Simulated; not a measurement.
# The vacancy V_O (site 1) in HfO2 (P2_1/c) at charge +1, part 2 of 2

Wanted: the geometry of V_O (site 1) at charge +1 in HfO2 (P2_1/c), and the states that it brings. We take a cell of 24 host atoms with 1 O taken out.

Plane-wave PAW DFT, r2SCAN; relaxation and single points of a defect supercell at fixed charge in a uniform background.

So far: The starting structure; Relaxing the atoms, r2SCAN.

### 3. Single point on the relaxed structure

Level of this step: plane-wave PAW DFT, r2SCAN; single point of a charged defect supercell on the structure relaxed with r2SCAN; PAW set soft_1.

Defect states can disperse in a cell of this size, so the energy is taken again at a 2×2×2 shifted mesh, on the relaxed structure. This run also reports how far each state near the gap is spread, and the spin density at the nuclei.

The sampling is now a 2×2×2 shifted mesh.

Input file qp1_M1.point/input.yaml:

```yaml
crystal:
  checkpoint: "../qp1_M1.relax.run"
  host: checkpoint
total_charge: 1
basis:
  ecutwfc: 500
  xc_grid: 2
hamiltonian:
  xc: r2scan
  pseudopotentials: { kind: paw, paw: { folder: soft_1 } }
kpoints:
  mp_grid: { grid: [2, 2, 2], shift: [0.5, 0.5, 0.5] }
magnetization:
  spin_polarized: true
  initial_magnetization: 1
  spin_locking: { lock_magnetization: hard }
scf:
  occupations: { method: fermi_dirac, width: 0.01 }
  max_iter: 100
output:
  forces: true
  eigenvalues: true
  charged_corrections:
    epsilon: [[5.04, 0.0, 0.14], [0.0, 5.07, 0.0], [0.14, 0.0, 4.75]]
    static_epsilon: [[20.65, 0.0, 1.35], [0.0, 18.84, 0.0], [1.35, 0.0, 15.26]]
    defect_position: [0.529578, 0.626159, 0.303898]
  eigenstates: { localisation: true }
  populations: true
  efg: {}
checkpoint:
  read: "../qp1_M1.relax.run"
  write: "../qp1_M1.point.run"
  compress: false
  write_wavefunctions: false
  write_every: 100000
```

On the command line:

```console
$ dft run input.yaml --threads 4 --pin off --max-ram 7536MiB --backend cpu --events-out ev --progress --plain --runs-dir out
```

Numbers of over 12 decimals in the logs are rounded to 6 here.

What it wrote:

```text
[...]
crystal.checkpoint: the structure is that of <dir>, a `relax` run, at its step 6: its result, under r2scan at a charge of 1 e; 23 atoms read, 0 with a starting moment; crystal.structure_sha256 for this input is
Hf: output.efg is read without spin–orbit coupling, which moves field gradients at and beside such atoms by some per cent and up to a factor of two; PAW files take it under magnetization.noncollinear and magnetization.spin_orbit
[...]
Crystal: 23 atoms, lattice volume = 276.914 Å³
Basis set: ecut = 500 eV, 7031 PW (Γ), exchange–correlation on 120×100×108 points (8 copies of the dense FFT grid, shifted against one another)
Bands: 179, of which v1, the nominal top of the filled ones, is band 149 counted from 1 (148 counted from 0)
Symmetry: 1 space group operations
[...]
k-points: 4 of 8 (time reversal used)
[...]
Stability of the state it starts from, as read at its close in the collinear treatment: not read, because the mixer in use, unlike msr1, does not test its closes by its own steps (another_mixer); its run was given moments
Starting moments: Σ|m| = 1 μB on 23 of 23 sites; this step starts from the density that it was given
[...]
SCF iter  12: F=-134460.101548 eV  HF=-134460.101548 eV  |F-HF|=1.08e-9  |Δ(HF+E_count)|=  3.20e-10  Δρ=6.85e-7 (↑6.85e-7 ↓6.63e-7)  dr2=3.25e-9  dr2_τ=4.56e-11  dr2_m=5.16e-11  M=1.000 μB ∫|m|=1.035 μB  ethr=5.81e-12  ⟨swp⟩=4.0  Hψ=3949  notcnv=0
SCF 1 converged in 12 iterations: F = -134460.101548 eV  dr2 = 3.25e-9
[...]
this state was not tested for a lower state beside it, because the mixer in use, unlike msr1, does not test its closes by its own steps (another_mixer; see scf.mixing.algorithm and scf.lower_state_search)
SCF converged after 12 iterations
Magnetization: 1.0000 μB (149.0000 up, 148.0000 down)
Absolute magnetization: 1.0339 μB (∫|ρ↑−ρ↓|, with the PAW one-centre terms)
[...]
Per-site moments (μB) at R_I (Å): [(0.00486009, 0.846557), (0.000978509, 0.833046), (0.000591991, 0.840666), [... 20 left out ...]
Free energy (F): -134460.101548 eV
[...]
Internal energy: -134460.101548 eV  (E = F + TS)
E sigma→0 (E₀):  -134460.101548 eV
Fermi energy:    15.513215 (↑ 15.954266, ↓ 14.094605) eV
[...]
--- Forces (eV/Å), atoms counted from 1 ---
  atom   1  Hf    -0.17750310    -0.05447707     0.00126506
  atom   2  Hf     0.06311556    -0.06828466    -0.04894735
  [... 1 atom left out ...]
  atom   4  Hf     0.13971248    -0.11666121     0.01388807
  [... 1 atom left out ...]
  atom   6  Hf     0.20992282    -0.09521301    -0.09549758
  atom   7  Hf    -0.17117264    -0.24183653    -0.18064462
  [... 2 atoms left out ...]
  atom  10  O     -0.06942520    -0.00559030     0.04028910
  [... 4 atoms left out ...]
  atom  15  O      0.04517110     0.06868277     0.10095976
  [... 1 atom left out ...]
  atom  17  O      0.02095834     0.00808392     0.10702003
  atom  18  O     -0.06009278    -0.01900049     0.25232960
  [... 1 atom left out ...]
  atom  20  O     -0.04586874     0.03649786    -0.16353653
  atom  21  O      0.02236788     0.06566198    -0.19544662
  atom  22  O      0.09809233     0.13087219     0.07949785
  [... 1 atom left out ...]
  max |Σ_I F_I| component: 1.56e-3 eV/Å
--- PAW observables at the nuclei: V_zz in 10²¹ V/m², potentials from the cell's mean, atoms counted from 1 ---
  [... 6 lines on atoms farther from the defect left out ...]
  atom   4  Hf V_zz =   +26.911806   η = 0.8107   by run symmetry: allowed
            electrostatic potential = -14184.840842 V   contact ρ = 8672070.771912 e/Å³   contact ρ_s (e/Å³): all electrons +2.263652, valence +2.091597
  [... 2 lines on atoms farther from the defect left out ...]
  atom   6  Hf V_zz =   +35.325315   η = 0.5001   by run symmetry: allowed
[...]
atom   7  Hf V_zz =   +29.903664   η = 0.4758   by run symmetry: allowed
[...]
atom  10  O  V_zz =    -1.533625   η = 0.9287   by run symmetry: allowed
[...]
atom  15  O  V_zz =    -1.292720   η = 0.9234   by run symmetry: allowed
[...]
atom  17  O  V_zz =    -1.489031   η = 0.2141   by run symmetry: allowed
[...]
atom  18  O  V_zz =    +1.314015   η = 0.3695   by run symmetry: allowed
[...]
atom  20  O  V_zz =    -2.246820   η = 0.7470   by run symmetry: allowed
[...]
atom  21  O  V_zz =    -1.252099   η = 0.0724   by run symmetry: allowed
[...]
atom  22  O  V_zz =    +2.617278   η = 0.9500   by run symmetry: allowed
[...]
F Makov-Payne    = n/a  (the rows are of the electrons' constant alone; dft place-levels tells what screens the charge)
[...]
--- Band table (eV; the first three rows and the last of 8) ---
[...]
[... further k-points left out ...]
--- Löwdin populations: 23 sites ---
  site symbol       q [e]    m [muB]
     0     Hf     24.4314     0.0173
     1     Hf     24.4497     0.0044
  [... 1 atom left out ...]
     3     Hf     24.5615     0.2229
  [... 1 atom left out ...]
     5     Hf     24.5382     0.2343
     6     Hf     24.5743     0.3008
  [... 2 atoms left out ...]
     9      O      6.7006     0.0144
  [... 4 atoms left out ...]
    14      O      6.7039     0.0051
  [... 1 atom left out ...]
    16      O      6.6674     0.0071
    17      O      6.6687     0.0049
  [... 1 atom left out ...]
    19      O      6.6658     0.0068
    20      O      6.6609     0.0125
    21      O      6.6679     0.0049
  [... 1 atom left out ...]
  spilling = 0.002823 (of n_electrons = 297.000000)
```

Wall time 54 s (4 threads of Arm Neoverse V2, shared host); peak memory 1.7 GiB; 3.5 min of CPU time.

The column dr2 measures how far the density is from self-consistency, as an energy; F and HF (Harris–Foulkes) agree once it is small.

Under r2SCAN at a 2×2×2 shifted mesh the largest force component on this structure is 0.28 eV/Å, so it isn't at rest in these settings.

From eigenstates.tsv, first k-point; energies on the run's zero. The participation number counts the atoms that a state is spread over, of 23; bands count from 0.

```tsv
spin	band	energy (eV)	occupation	participation	largest share on	share
down	142	11.381	1.00	14.9	O14	0.11
down	143	11.493	1.00	12.0	O17	0.16
down	144	11.568	1.00	11.6	O22	0.18
down	145	11.649	1.00	12.7	O20	0.14
down	146	11.753	1.00	8.5	O23	0.21
down	147	12.040	1.00	8.8	O23	0.17
down	148	16.143	0.00	8.2	Hf6	0.20
down	149	17.204	0.00	12.2	Hf6	0.19
down	150	17.405	0.00	13.8	Hf4	0.14
down	151	17.550	0.00	12.3	Hf7	0.18
down	152	17.711	0.00	14.2	Hf1	0.15
up	143	11.471	1.00	11.4	O17	0.17
up	144	11.554	1.00	12.1	O22	0.17
up	145	11.624	1.00	12.9	O9	0.13
up	146	11.738	1.00	8.4	O23	0.22
up	147	12.021	1.00	8.7	O23	0.17
up	148	14.615	1.00	7.8	Hf7	0.22
up	149	17.093	0.00	11.3	Hf6	0.22
up	150	17.333	0.00	13.7	Hf4	0.15
up	151	17.482	0.00	12.4	Hf7	0.18
up	152	17.661	0.00	14.2	Hf1	0.15
up	153	17.945	0.00	12.4	Hf1	0.15
```

Under r2SCAN at the first k-point of a 2×2×2 shifted mesh, the highest filled state is spin up, spread over 8 of 23 atoms, and the lowest empty one, 1.53 eV above it, is spin down, spread over 8 of 23 atoms.

Löwdin populations of the atoms near the centre, and their excess over far atoms of the same element, which can also hold differences between inequivalent host sites (the log counts sites from 0):

```tsv
atom	distance from the centre (Å)	electrons	excess
Hf7	2.12	24.574	0.128
Hf6	2.12	24.538	0.092
Hf4	2.22	24.562	0.115
O10	2.38	6.701	0.016
O22	2.53	6.668	-0.017
O20	2.70	6.666	-0.019
O17	2.70	6.667	-0.017
O18	2.82	6.669	-0.016
```

The largest moments in the atoms' spheres: Hf7 0.05, Hf4 0.04, Hf6 0.04, O10 0.02, O12 0.02, O21 0.02 μB.

Isotropic hyperfine couplings from the contact spin densities (Fermi contact term with core polarisation, no dipolar part), the largest:

```tsv
atom	isotope	distance from the centre (Å)	contact spin density (e/Å³)	A (MHz)
Hf7	177Hf	2.12	5.89	158.2
Hf6	177Hf	2.12	4.67	125.5
Hf4	177Hf	2.22	2.26	60.9
O12	17O	4.04	0.276	-24.8
Hf1	177Hf	3.71	0.702	18.9
O10	17O	2.38	0.155	-13.9
O20	17O	2.70	0.108	-9.7
O17	17O	2.70	0.0839	-7.5
O21	17O	2.82	0.0807	-7.2
O22	17O	2.53	0.0729	-6.5
```

From the caveats of place-levels on the r2SCAN run of this state at a 2×2×2 shifted mesh, each cut to its opening words:

- charge +1 (1 μB): the far atoms show a dipole or second moment of the defect's charge, for which the correction takes or leaves out 0.21 eV: further moments aren't read, and the [...]
- charge +1 (1 μB): its displacements don't fall off away from the defect: farther atoms stand 0.041 Å off the host's places
- charge +1 (1 μB): flagged: stability check not made

### 4. Summary of results

| Item | Value |
| --- | --- |
| charge | +1 |
| total moment | 1.00 μB, locked in the input |
| energy gained in the first finished relaxation of this state as set up | 0.99 eV, from the randomly displaced start |
| largest displacement from the ideal sites | 0.17 Å |
| atoms nearest to the centre | Hf 2.12, Hf 2.12, Hf 2.22, O 2.38, O 2.53, O 2.70, O 2.70 Å |
| correction by place-levels, image charge and alignment (r2SCAN) | -0.22 eV |
| highest filled state at the first k-point | spin up, spread over 8 of 23 atoms |
| lowest empty state at the first k-point | 1.53 eV above it, spin down, spread over 8 of 23 atoms |

At charge +1 the cell relaxes by 0.99 eV from its start (a figure that depends in part on that start) in its first finished relaxation; after the last one (r2SCAN) atoms stand up to 0.17 Å from the ideal sites; at the first k-point the highest filled state is spread over 8 of 23 atoms and the lowest empty one lies 1.53 eV above it. place-levels (r2SCAN) holds charge +1 at 1 μB, and puts (+2/+1) at 2.71 eV and (+1/0) at 3.46 eV above the valence top, with a gap of 4.66 eV. The energy fell by 0.985 eV from the randomly displaced start; against the sites as typed, O10 ends farthest off, by 0.17 Å, once the mean shift is taken out. Against a neutral run at the same places, place-levels reads the difference in charge as narrow (0.99 Å where it is widest against the cell, wide from 1.09 Å); the carrier so read can be that of either run. Keep in mind: the images are only 6.7 Å apart; r2SCAN makes the gap too small and tends to spread out bound carriers; spin–orbit coupling, which can matter with heavy atoms, is left out; force components of up to 0.28 eV/Å remain in a run at the final settings.

[Logs are printed without paths, hosts, clocks, repeated set-up lines and the standing remarks that a program may print on its own settings, such as how far it seeks lower states.]

[Hosts, paths, dates, database ids (printed as entryN), source tags and the programs' standing remarks are cut or masked in the printed files.]

[A defect's name tells the site on which it was built; relaxed atoms can leave that site.]

[For some hosts the program warned that the k-mesh of the response run may be too coarse for force constants and the static dielectric constant; such warnings are not shown here.]
